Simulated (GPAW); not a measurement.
# Calculated records

```xyz
4
Lattice="1.980 1.143 6.622 -1.980 1.143 6.622 0.000 -2.287 6.622" Properties=species:S:1:pos:R:3 pbc="T T T" subject="How the form of the self-energy moves the gap of NaYS2 (R-3m)" method="DFT, LDA, plane waves, PAW (and 3 further levels or steps)" program="GPAW 26.7.0" settings_of_one_run="cutoff 450 eV, GPAW PAW setups 1.2.1 data release, 4×4×4 k-mesh, nbands 214" cost="6 runs, 11 min in all on 4 MPI ranks of Arm Neoverse V2, shared host (the runs of this entry)" notes="The cell and positions come from the Crystallography Open Database and are kept as given unless a step says otherwise. Limits: no spin-orbit coupling. Bands and cutoff are finite, so the gap is not at the basis limit. The miss can reach some tenths of an eV and take either sign; the mesh is an error of its own. The program warns of a poor linear fit in the extrapolation of some level, so the extrapolated values are rough." g0w0_godby_needs_plasmon_pole="3.554 eV" one_shot_hse06="3.436 eV" g0w0_extrapolated_in_the_cutoff="3.842 eV" one_shot_pbe0="4.124 eV" g0w0_full_frequency_hilbert_transform="3.558 eV" known_limits="not at the basis limit; no spin-orbit coupling"
Na    0.000    0.000    0.000
Y     0.000    0.000    9.933
S     0.000    0.000    4.820
S     0.000    0.000   15.047
```

[Paths, hosts, dates, memory and timing lines, banners, echoed tables and standing remarks are left out of the program output.]

[Logs are printed without paths, hosts, clocks, repeated set-up lines and the standing remarks that a program may print on its own settings, such as how far it seeks lower states.]

[Runs of the session that timed out or met a known fault of the program may be left out.]

[Hosts, paths, dates, database ids (printed as entryN), source tags and the programs' standing remarks are cut or masked in the printed files.]
